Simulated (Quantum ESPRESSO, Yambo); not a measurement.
SiO2 (Quartz), treated twice.

Symmetry: P3_121, No. 152, trigonal system. The conventional cell has a = 4.916 Å, b = 4.916 Å, c = 5.409 Å, α = 90.00°, β = 90.00°, γ = 120.00°. Nearest to Si lie 4 O at 1.61 Å. Nearest to O lie 2 Si at 1.61 Å. Farther neighbours and most contacts between anions are not listed.

```xyz
9
Lattice="4.9158 0.0000 0.0000 -2.4579 4.2572 0.0000 0.0000 0.0000 5.4091" Properties=species:S:1:pos:R:3 pbc="T T T"
Si    2.6068    0.0000    1.8030
Si   -1.3034    2.2576    3.6061
Si    1.1545    1.9996    0.0000
O    -0.2994    1.7633    4.7654
O     1.0805    3.1163    1.1594
O    -0.7811    3.6348    2.9624
O     1.6768    0.6224    0.6437
O     2.1585    2.4939    4.2497
O     3.5384    1.1409    2.4467
```

The cell and positions come from the Crystallography Open Database and are kept as given unless a step says otherwise.

The first (Yambo, G0W0 on LDA, norm-conserving files, 3×3×2 mesh, 190 bands, screening to 122.5 eV, Godby-Needs plasmon pole) moved the gap on the mesh from 5.80 eV to 8.76 eV.

**Question.** What gap does the second give (Yambo, evGW on LDA, norm-conserving files, 3×3×2 mesh, 190 bands, screening to 122.5 eV, Godby-Needs plasmon pole, carried to self-consistency)?

10.02 eV, that is +1.26 eV from the first. Updating W too weakens the screening and widens the gap further.

The 3×3×2 mesh is coarse for this cell, which bears on the long-range parts of exchange and screening.

Wall times in the study that this comes from, which may hold more runs than are used here (LDA, SiO2, 9 atoms, cutoff 72 Ry), on shared hosts:

| program | run | k-mesh | bands | hardware | runs | wall time |
| --- | --- | --- | --- | --- | --- | --- |
| Quantum ESPRESSO's pw.x | SCF | 6×6×4 | – | 4 MPI ranks of Arm Neoverse V1 | 1 | 88 s |
| Quantum ESPRESSO's pw.x | states at fixed density | 3×3×2 | 190 | 4 MPI ranks of Arm Neoverse V1 | 1 | 35 s |

Each time is that of one step. Some steps read the files of earlier runs, which need not all be listed here.

[Paths, hosts, dates, memory and timing lines, banners, echoed tables and standing remarks are left out of the program output.]

[Logs are printed without paths, hosts, clocks, repeated set-up lines and the standing remarks that a program may print on its own settings, such as how far it seeks lower states.]

[Runs of the session that timed out or met a known fault of the program may be left out.]

[Hosts, paths, dates, database ids (printed as entryN), source tags and the programs' standing remarks are cut or masked in the printed files.]

[This study's Quantum ESPRESSO runs used version 7.5.]
